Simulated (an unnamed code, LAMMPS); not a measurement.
# Liquid 46P2O5-23Na2O-23ZnO-8NiO (mol %) at 1800 K (59 atoms): cost and accuracy of settings

One fixed geometry of liquid 46P2O5-23Na2O-23ZnO-8NiO (mol %) at 1800 K (59 atoms) is solved on a ladder of settings. A setting counts as converged where the r.m.s. difference of forces stays under 1 % of the r.m.s. force.

Method: Kohn-Sham DFT, PBE, PAW (set soft_2), plane waves, in the unnamed code.

## 1. Starting point

The cell holds 59 atoms: 12 P, 6 Na, 3 Zn, 1 Ni and 37 O. Its edges and angles: a = 9.278 Å, b = 9.278 Å, c = 9.278 Å, α = 90.0°, β = 90.0°, γ = 90.0°. 59 atoms (12 P, 6 Na, 3 Zn, 1 Ni, 37 O) placed at random at 2.82 g/cm³, melted at 4000 K for 10 ps at fixed volume with the Morse and Coulomb pair potential with partial charges (Pedone, Malavasi, Menziani, Cormack and Segre, J. Phys. Chem. B 110, 11780 (2006)). Snapshot at the end of a hold of 10 ps at 1800 K and fixed volume.

Limits known from the start: The starting topology of bonds comes from the classical model, and needn't be the one that DFT or experiment would give. Without a Hubbard term or exact exchange, open shells on Ni are likely too delocalised.

## 2. The classical run that made the cell

A classical potential supplies the starting structure, since it reaches far longer times than DFT.

This step: classical MD, Morse and Coulomb pair potential with partial charges (Pedone, Malavasi, Menziani, Cormack and Segre, J. Phys. Chem. B 110, 11780 (2006)) (LAMMPS 22 Jul 2025 - Update 4).

File in.lmp:

```
# melt-quench of P12Na6Zn3Ni1O37
units metal
atom_style charge
boundary p p p
region box block 0 9.2782 0 9.2782 0 9.2782
create_box 5 box
mass 1 30.9738   # P
mass 2 22.9898   # Na
mass 3 65.3800   # Zn
mass 4 58.6934   # Ni
mass 5 15.9990   # O
create_atoms 1 random 12 148231 NULL overlap 1.5 maxtry 2000
create_atoms 2 random 6 148238 NULL overlap 1.5 maxtry 2000
create_atoms 3 random 3 148245 NULL overlap 1.5 maxtry 2000
create_atoms 4 random 1 148252 NULL overlap 1.5 maxtry 2000
create_atoms 5 random 37 148259 NULL overlap 1.5 maxtry 2000
pair_style hybrid/overlay pedone 5.5 coul/long 8.0
pair_coeff * * coul/long
pair_coeff 1 5 pedone 0.831326 2.585833 1.800790 1   # P-O
pair_coeff 2 5 pedone 0.023363 1.763867 3.006315 5   # Na-O
pair_coeff 3 5 pedone 0.001221 3.150679 2.851850 1   # Zn-O
pair_coeff 4 5 pedone 0.029356 2.679137 2.500754 3   # Ni-O
pair_coeff 5 5 pedone 0.042395 1.379316 3.618701 22   # O-O
set type 1 charge 3
set type 2 charge 0.6
set type 3 charge 1.2
set type 4 charge 1.2
set type 5 charge -1.2
kspace_style pppm 1.0e-4
neigh_modify delay 0 every 1 check yes
thermo_style custom step time temp pe press density
thermo_modify norm yes
timestep 0.002
thermo 100
# [... 18 lines left out ...]
compute msd all msd com yes
thermo 1250
fix md all nvt temp 1800 1800 0.2
run 5000 post no
print "== T1800: mean square displacement over the hold $(c_msd[4]:%.2f) A^2"
unfix md
uncompute msd
write_dump all custom T1800.dump id type xs ys zs modify sort id
```

Run with:

```
$ lmp -in in.lmp -log none -nocite
```

Numbers of over 12 decimals in the logs are rounded to 6 here.

The log of the run:

```text
LAMMPS (22 Jul 2025 - Update 4)
Created orthogonal box = (0 0 0) to (9.2782 9.2782 9.2782)
Created 12 atoms
Created 6 atoms
Created 3 atoms
Created 1 atoms
Created 37 atoms
PPPM initialization ...
  G vector (1/distance) = 0.38037094
  grid = 10 10 10
  estimated relative force accuracy = 7.3917238e-05
   Step          Time           Temp          PotEng         Press         Density
         0   0              0              1.6224256      833200.1       2.8200208
        91   0.182          0             -17.783052     -16023.521      2.8200208
Minimization stats:
[... 19 lines left out ...]
   Step          Time           Temp          PotEng         Press         Density
[... 5 lines left out ...]
   Step          Time           Temp          PotEng         Press         Density
[... 2 lines left out ...]
     12500   25             2141.6569     -17.752171      14473.124      2.8200208
     13750   27.5           1709.8482     -17.680955      17258.376      2.8200208
     15000   30             1963.2878     -17.711298      34647.999      2.8200208
     16000   32             1908.0227     -17.770799      4319.8092      2.8200208
== T1800: mean square displacement over the hold 4.60 A^2
```

## 3. Plane-wave single point

The first run fixes the reference, at a cutoff of 420 eV.

File input.yaml:

```yaml
crystal:
  lattice:
    - [9.2782, 0.0, 0.0]
    - [0.0, 9.2782, 0.0]
    - [0.0, 0.0, 9.2782]
  atoms:
    - { symbol: P, position: [0.59574, 0.69845, 0.48658] }
    - { symbol: P, position: [0.0984, 0.24053, 0.97421] }
    - { symbol: P, position: [0.3966, 0.33825, 0.58757] }
    - { symbol: P, position: [0.76168, 0.15108, 0.51383] }
    - { symbol: P, position: [0.79688, 0.68493, 0.98351] }
    - { symbol: P, position: [0.46251, 0.74575, 0.19092] }
    - { symbol: P, position: [0.5656, 0.03998, 0.0942] }
    - { symbol: P, position: [0.09533, 0.78639, 0.13933] }
    - { symbol: P, position: [0.78309, 0.46572, 0.38984] }
    - { symbol: P, position: [0.2012, 0.81027, 0.84282] }
    - { symbol: P, position: [0.15403, 0.48647, 0.75964] }
    - { symbol: P, position: [0.10778, 0.57274, 0.37284] }
    - { symbol: Na, position: [0.53156, 0.66546, 0.83574] }
    - { symbol: Na, position: [0.09928, 0.97502, 0.5211] }
    - { symbol: Na, position: [0.55354, 0.40745, 0.96614] }
    - { symbol: Na, position: [0.90675, 0.79276, 0.63968] }
    - { symbol: Na, position: [0.82753, 0.40482, 0.75304] }
    - { symbol: Na, position: [0.26077, 0.9707, 0.36839] }
    - { symbol: Zn, position: [0.41163, 0.09243, 0.79947] }
    - { symbol: Zn, position: [0.77337, 0.04, 0.88143] }
    - { symbol: Zn, position: [0.33355, 0.31765, 0.24677] }
    - { symbol: Ni, position: [0.91974, 0.12634, 0.22508], spin: -2.0 }
    - { symbol: O, position: [0.61312, 0.12776, 0.45026] }
    - { symbol: O, position: [0.94362, 0.51584, 0.37993] }
    - { symbol: O, position: [0.51407, 0.89131, 0.15023] }
    - { symbol: O, position: [0.57946, 0.06996, 0.9435] }
    - { symbol: O, position: [0.73792, 0.42654, 0.23945] }
    - { symbol: O, position: [0.46189, 0.40438, 0.44224] }
    - { symbol: O, position: [0.19167, 0.43656, 0.35076] }
    - { symbol: O, position: [0.32573, 0.19637, 0.57399] }
    - { symbol: O, position: [0.74165, 0.09225, 0.66668] }
    - { symbol: O, position: [0.50937, 0.3233, 0.706] }
    - { symbol: O, position: [0.72208, 0.57975, 0.48437] }
    - { symbol: O, position: [0.28485, 0.42584, 0.67204] }
    - { symbol: O, position: [0.30896, 0.78046, 0.23381] }
    - { symbol: O, position: [0.22834, 0.16883, 0.90386] }
    - { symbol: O, position: [0.34815, 0.8822, 0.791] }
    - { symbol: O, position: [0.0192, 0.48506, 0.66983] }
    - { symbol: O, position: [0.06394, 0.88278, 0.76603] }
    - { symbol: O, position: [0.68996, 0.8374, 0.49168] }
    - { symbol: O, position: [0.14073, 0.66867, 0.50452] }
    - { symbol: O, position: [0.79383, 0.52613, 0.9326] }
    - { symbol: O, position: [0.9472, 0.7232, 0.03323] }
    - { symbol: O, position: [0.9634, 0.16749, 0.94336] }
    - { symbol: O, position: [0.71957, 0.70163, 0.1382] }
    - { symbol: O, position: [0.52958, 0.68547, 0.32608] }
    - { symbol: O, position: [0.72786, 0.05631, 0.13625] }
    - { symbol: O, position: [0.4386, 0.65001, 0.04882] }
    - { symbol: O, position: [0.19821, 0.64623, 0.80501] }
    - { symbol: O, position: [0.13531, 0.40357, 0.90344] }
    - { symbol: O, position: [0.1234, 0.22112, 0.13825] }
    - { symbol: O, position: [0.10966, 0.63684, 0.22095] }
    - { symbol: O, position: [0.04755, 0.92096, 0.22039] }
    - { symbol: O, position: [0.89183, 0.10611, 0.43102] }
    - { symbol: O, position: [0.77066, 0.3255, 0.49231] }
    - { symbol: O, position: [0.50884, 0.67608, 0.6046] }
    - { symbol: O, position: [0.74298, 0.78044, 0.87128] }
    - { symbol: O, position: [0.18405, 0.82292, 0.00693] }
    - { symbol: O, position: [0.46191, 0.15019, 0.16853] }
magnetization:
  spin_polarized: true
kpoints:
  mp_grid: { grid: [2, 2, 2] }
hamiltonian:
  xc: pbe
scf:
  occupations: { method: fermi_dirac, width: 0.025 }
output:
  forces: true
  stress: true
  populations: true
  dos:
    method: { smearing: { sigma: 0.15 } }
    de: 0.1
    projected: { site_lists: { Na: [Na], Ni: [Ni], O: [O], P: [P], Zn: [Zn] } }
  eigenvalues: true
  write_density: true
  write_potential: true
  volumetric_format: npy
  elf: true
```

Run with:

```
$ dft run input.yaml --threads 4 --pin off --max-ram 8192MiB --backend cpu --events-out ev --progress --plain --runs-dir out
```

The log of the run:

```text
Engine: dft, aarch64-unknown-linux-gnu
Pseudopotentials: kind: paw
Pseudopotential: P, paw, valence charge 5, recommended cutoff 420 eV (normal), P.paw
Pseudopotential: Na, paw, valence charge 9, recommended cutoff 420 eV (normal), Na.paw
Pseudopotential: Zn, paw, valence charge 12, recommended cutoff 420 eV (normal), Zn.paw
Pseudopotential: Ni, paw, valence charge 18, recommended cutoff 420 eV (normal), Ni.paw
Pseudopotential: O, paw, valence charge 6, recommended cutoff 420 eV (normal), O.paw
[... 5 lines on functional and potentials left out ...]
Crystal: 59 atoms, lattice volume = 798.714 Å³
Basis set: ecut = 420 eV, 15515 PW (Γ), exchange–correlation on 128×128×128 points (8 copies of the dense FFT grid, shifted against one another)
Bands: 255, of which v1, the nominal top of the filled ones, is band 195 counted from 1 (194 counted from 0)
Symmetry: 1 space group operations
Space group: P1 (ITA 1), of the structure as read, at distance tolerance 9.3e-5 Å
Magnetic group: BNS 1.1 (UNI 1), of the structure as read, at distance tolerance 9.3e-5 Å
k-points: 8
[... 11 lines on functional and potentials left out ...]
Initial density: superposition of atomic densities (chi_scale 0.1, normalization cell, long waves 3 % of neutral atoms (reshape's long-wave potential 1.03 eV rms, cloud 2.32 Å wide))
Starting moments: Σ|m| = 2 μB on 1 of 59 sites
Initial wavefunctions: pseudopotential atomic-orbital guess
Functional: x = pbe(κ = 0.804, μ = 0.219515), c = pbe(β = 0.066725)
SCF iter   1: F=—  HF=-54834.235686 eV  |F-HF|=—  |Δ(HF+E_count)|=         —  Δρ=1.04e-1 (↑1.04e-1 ↓6.15e-2)  dr2=2.21e2  dr2_m=7.86e0  M=-0.019 μB ∫|m|=0.122 μB  β_m=0.30  ethr=3.10e-3  ⟨swp⟩=6.5  Hψ=18203  notcnv=0  defer=508
Mixer restart at iter 1: flushing history
preconditioner: auto → Resta (q_TF=auto, 2.421 Å⁻¹)  ε∞=3.4  [insulator: Δε(μ)=0.108 eV  Ē_g=15.601 eV  σ=0.025 eV  W_gap=0.71  n_scr=178 (ndim 8)  ℏωp=24.0 eV  f_vac=0.076  D(μ)=3.70/eV (n_scr^D=6)  ε∞_Penn≈3.4]
spin=Collinear: Resta preconditioning applied to the charge; magnetization (m = ρ↑ − ρ↓) channel mixes plain (no charge-response kernel on spin).
SCF iter   2: F=—  HF=-54802.236562 eV  |F-HF|=—  |Δ(HF+E_count)|=    3.20e1  Δρ=4.00e-2 (↑4.00e-2 ↓3.52e-2)  dr2=4.62e1  dr2_m=5.15e-1  M=-1.917 μB ∫|m|=1.963 μB  β_m=0.32  ethr=3.10e-3  ⟨swp⟩=3.6  Hψ=8274  notcnv=0  defer=834
SCF iter   3: F=—  HF=-54791.083439 eV  |F-HF|=—  |Δ(HF+E_count)|=         —  Δρ=2.76e-2 (↑2.76e-2 ↓2.10e-2)  dr2=2.28e1  dr2_m=3.82e-1  M=-1.433 μB ∫|m|=1.477 μB  β_m=0.32  ethr=3.10e-3  ⟨swp⟩=2.6  Hψ=7638  notcnv=0  defer=853
Mixer restart at iter 3: flushing history
SCF iter   4: F=—  HF=-54788.334410 eV  |F-HF|=—  |Δ(HF+E_count)|=    2.75e0  Δρ=2.14e-2 (↑2.14e-2 ↓1.53e-2)  dr2=1.05e1  dr2_m=3.16e-1  M=-1.948 μB ∫|m|=2.012 μB  β_m=0.40  ethr=3.10e-3  ⟨swp⟩=2.1  Hψ=4690  notcnv=0  defer=874
SCF iter   5: F=—  HF=-54786.350531 eV  |F-HF|=—  |Δ(HF+E_count)|=    1.98e0  Δρ=1.60e-2 (↑1.60e-2 ↓1.02e-2)  dr2=5.94e0  dr2_m=1.84e-1  M=-1.886 μB ∫|m|=1.937 μB  β_m=0.46  ethr=2.68e-3  ⟨swp⟩=2.5  Hψ=7947  notcnv=0  defer=879
SCF iter   6: F=—  HF=-54785.158493 eV  |F-HF|=—  |Δ(HF+E_count)|=    1.19e0  Δρ=8.54e-3 (↑8.54e-3 ↓2.74e-3)  dr2=9.87e-1  dr2_m=1.08e-1  M=-1.989 μB ∫|m|=2.101 μB  β_m=0.54  ethr=1.52e-3  ⟨swp⟩=4.2  Hψ=7598  notcnv=0  defer=879
SCF iter   7: F=—  HF=-54785.111568 eV  |F-HF|=—  |Δ(HF+E_count)|=   4.69e-2  Δρ=6.88e-3 (↑6.88e-3 ↓1.77e-3)  dr2=5.49e-1  dr2_m=6.22e-2  M=-2.000 μB ∫|m|=2.098 μB  β_m=0.56  ethr=2.53e-4  ⟨swp⟩=4.6  Hψ=5061  notcnv=0  defer=866
SCF iter   8: F=—  HF=-54785.145435 eV  |F-HF|=—  |Δ(HF+E_count)|=   3.39e-2  Δρ=7.21e-3 (↑7.21e-3 ↓1.61e-3)  dr2=7.29e-1  dr2_m=6.90e-2  M=-1.999 μB ∫|m|=2.100 μB  β_m=0.42  ethr=1.41e-4  ⟨swp⟩=3.1  Hψ=7352  notcnv=0  defer=866
[...]
SCF iter  14: F=—  HF=-54785.098598 eV  |F-HF|=—  |Δ(HF+E_count)|=   1.04e-5  Δρ=7.59e-5 (↑7.59e-5 ↓2.44e-5)  dr2=5.32e-5  dr2_m=9.83e-6  M=-2.000 μB ∫|m|=2.095 μB  β_m=0.74  ethr=8.74e-8  ⟨swp⟩=3.0  Hψ=6573  notcnv=0  defer=868
SCF iter  15: F=—  HF=-54785.098575 eV  |F-HF|=—  |Δ(HF+E_count)|=   2.34e-5  Δρ=3.62e-5 (↑3.62e-5 ↓1.67e-5)  dr2=1.67e-5  dr2_m=1.68e-6  M=-2.000 μB ∫|m|=2.095 μB  β_m=0.72  ethr=1.36e-8  ⟨swp⟩=2.2  Hψ=7423  notcnv=0  defer=868
SCF iter  16: F=—  HF=-54785.098577 eV  |F-HF|=—  |Δ(HF+E_count)|=   1.85e-6  Δρ=2.41e-5 (↑2.41e-5 ↓1.04e-5)  dr2=7.72e-6  dr2_m=7.06e-7  M=-2.000 μB ∫|m|=2.095 μB  β_m=0.68  ethr=4.28e-9  ⟨swp⟩=2.8  Hψ=6485  notcnv=0  defer=868
SCF iter  17: F=—  HF=-54785.098577 eV  |F-HF|=—  |Δ(HF+E_count)|=   2.66e-7  Δρ=1.06e-5 (↑1.06e-5 ↓4.14e-6)  dr2=1.41e-6  dr2_m=1.57e-7  M=-2.000 μB ∫|m|=2.095 μB  β_m=0.77  ethr=1.98e-9  ⟨swp⟩=2.7  Hψ=6451  notcnv=0  defer=868
SCF iter  18: F=—  HF=-54785.098577 eV  |F-HF|=—  |Δ(HF+E_count)|=   2.80e-7  Δρ=8.75e-6 (↑8.75e-6 ↓3.50e-6)  dr2=7.34e-7  dr2_m=9.90e-8  M=-2.000 μB ∫|m|=2.095 μB  β_m=0.71  ethr=3.61e-10  ⟨swp⟩=3.0  Hψ=7529  notcnv=0  defer=868
SCF iter  19: F=—  HF=-54785.098577 eV  |F-HF|=—  |Δ(HF+E_count)|=   1.76e-8  Δρ=3.90e-6 (↑3.90e-6 ↓1.76e-6)  dr2=1.06e-7  dr2_m=2.48e-8  M=-2.000 μB ∫|m|=2.095 μB  β_m=0.75  ethr=1.88e-10  ⟨swp⟩=2.2  Hψ=7220  notcnv=0  defer=868
SCF iter  20: F=—  HF=-54785.098577 eV  |F-HF|=—  |Δ(HF+E_count)|=   5.08e-8  Δρ=1.88e-6 (↑1.88e-6 ↓9.41e-7)  dr2=3.11e-8  dr2_m=4.35e-9  M=-2.000 μB ∫|m|=2.095 μB  β_m=0.75  ethr=2.73e-11  ⟨swp⟩=3.0  Hψ=7519  notcnv=0  defer=868
SCF iter  21: F=—  HF=-54785.098577 eV  |F-HF|=—  |Δ(HF+E_count)|=   8.21e-9  Δρ=1.13e-6 (↑1.13e-6 ↓6.64e-7)  dr2=1.43e-8  dr2_m=1.83e-9  M=-2.000 μB ∫|m|=2.095 μB  β_m=0.68  ethr=7.97e-12  ⟨swp⟩=2.4  Hψ=7243  notcnv=0  defer=868
SCF iter  22: F=—  HF=-54785.098577 eV  |F-HF|=—  |Δ(HF+E_count)|=   4.14e-9  Δρ=3.32e-6 (↑3.32e-6 ↓1.53e-7)  dr2=1.25e-7  dr2_m=1.99e-8  M=-2.000 μB ∫|m|=2.095 μB  β_m=0.84  ethr=3.66e-12  ⟨swp⟩=2.8  Hψ=7274  notcnv=0  defer=868
SCF iter  23: F=-54785.098577 eV  HF=-54785.098577 eV  |F-HF|=2.07e-8  |Δ(HF+E_count)|=   1.54e-9  Δρ=1.68e-6 (↑1.68e-6 ↓1.89e-7)  dr2=2.44e-8  dr2_m=4.96e-9  M=-2.000 μB ∫|m|=2.095 μB  ethr=3.66e-12  ⟨swp⟩=22.4  Hψ=40114  notcnv=0
SCF 1 converged in 23 iterations: F = -54785.098577 eV  dr2 = 2.44e-8
  greatest PAW one-centre occupation: 1.002 electrons in one spin orbital (limit 2), on the Ni atom at site 21 (counted from 0), in its partial waves of l = 1
SCF converged after 23 iterations
Magnetization: -1.9999 μB (194.0000 up, 196.0000 down)
Absolute magnetization: 2.0945 μB (∫|ρ↑−ρ↓|, with the PAW one-centre terms)
Spin contamination: 0.0045 ħ² per cell (⟨S²⟩ above its minimum at these occupations)
Per-site moments (μB) at R_I (Å): [(-4.429534289406103e-6, 0.567426), (-0.000329918, 0.599202), (7.542612750697647e-6, 0.609206), (0.000226932, 0.614973), (0.000566307, 0.600562), [...]
Free energy (F): -54785.098577 eV
Harris-Foulkes:  -54785.098577 eV  (|F-HF|=2.07e-8)
Internal energy: -54785.081025 eV  (E = F + TS)
E sigma→0 (E₀):  -54785.089801 eV
Entropy (-TS):   -0.017552 eV (-0.297 meV/atom)
Fermi energy:    4.820281 eV
--- Per-component energies (eV) ---
  E_band       = -3118.122605
  E_kinetic    = 8904.183468
  E_local      = -38066.875790  (includes V_loc(G=0)·N_el)
  E_nonlocal   = 5352.384518
  E_hartree    = 14467.432302
  E_xc         = -4214.044499
  E_vxc        = -4798.964699  (∫ρ·V_xc dr)
  E_paw        = -21423.636704  (= ΣΔE_a)
  E_vpaw       = -3443.796662  (= ΣTr[D̂ρ^β])
  E_aug_tail   = 0.092379  (compensation charges beyond the density's cutoff)
  E_ewald      = -19804.616700
  E_smearing   = -0.017552  (= −TS)
  E_closure    = 0.000000  (closes the sum)
  Σ components = -54785.098577   (vs F -54785.098577, Δ=0.00e0)
--- Forces (eV/Å), atoms counted from 1 ---
  atom   1  P      7.13424430     6.31564138    -5.44652938
  atom   2  P      5.62922968    -1.61980769     0.20179804
  atom   3  P      5.14846200    -0.36361781    -3.28548973
  atom   4  P     -5.91858985     0.05685801    -1.41659559
  atom   5  P     -2.56666485    -4.03355294     7.33053604
  atom   6  P     -2.43305582    -5.44810126    -4.70904121
  atom   7  P      1.49384658     2.43644581     9.91586235
  atom   8  P     -3.98384883    -0.63776726     1.25451533
  atom   9  P      0.86936556    -4.97694959    -3.99224390
  atom  10  P     -1.32392652     4.19085506    -5.52974493
  atom  11  P     -1.57405287    -0.20222856    -2.90980655
  atom  12  P     -0.46176936    -1.26490190     4.28091022
  atom  13  Na    -0.19173453     0.66270093    -0.54648532
  atom  14  Na    -1.46014933     0.37479250     1.60376505
[...]
atom  58  O      1.76842364     0.48568060    -0.32846658
  atom  59  O     -0.33988672    -0.07751872    -0.60543327
  max |Σ_I F_I| component: 8.73e-5 eV/Å
--- Stress (GPa, compression-positive) ---
        3.749313      -1.266192      -2.794739
       -1.266197       2.211472      -1.367130
       -2.794739      -1.367123       3.540305
  P = ⅓ Tr σ = 3.1670 GPa (31.670 kbar)
--- Band table (eV; the first three rows and the last of 16) ---
  k-point 0 ↑: bands = ["-97.6682", "-58.1505", "-58.1057", "-58.0704", [... 239 levels ...], "13.1024", "13.1675", "13.3963", "13.4332", "13.4926", "13.5679", "13.6707", "13.7183", "13.7463", "13.7967", "13.9117", "13.9650"]
[...]
--- Löwdin populations: 59 sites ---
  site symbol       q [e]    m [muB]
     0      P      2.8223     0.0003
     1      P      2.8395    -0.0004
     2      P      2.8357     0.0001
[...]
58      O      6.9146    -0.0011
  spilling = 0.013632 (of n_electrons = 390.000000)
```

Run time: 4 min. Hardware: 4 threads of Arm Neoverse V2, shared host; peak memory 5.1 GiB.

The run gave:

```
free energy                             : -54785.0986 eV
free energy per atom                    : -928.5610 eV/atom
SCF cycles                              : 23
pressure                                : 3.167 GPa
r.m.s. force component                  : 2.535 eV/Å
longest force                           : 10.97 eV/Å
Fermi energy                            : 4.82 eV
levels partly filled by over 2 per cent : 24
total moment                            : -2 μB
absolute moment                         : 2.094 μB
spilling of the projection              : 0.01363
```

The r.m.s. force component of 2.5 eV/Å and the pressure of 3.2 GPa set the scale for the differences below.

(Continued in part 2 of 3.)

[Logs are printed without paths, hosts, clocks, repeated set-up lines and the standing remarks that a program may print on its own settings, such as how far it seeks lower states.]

[Hosts, paths, dates, database ids (printed as entryN), source tags and the programs' standing remarks are cut or masked in the printed files.]
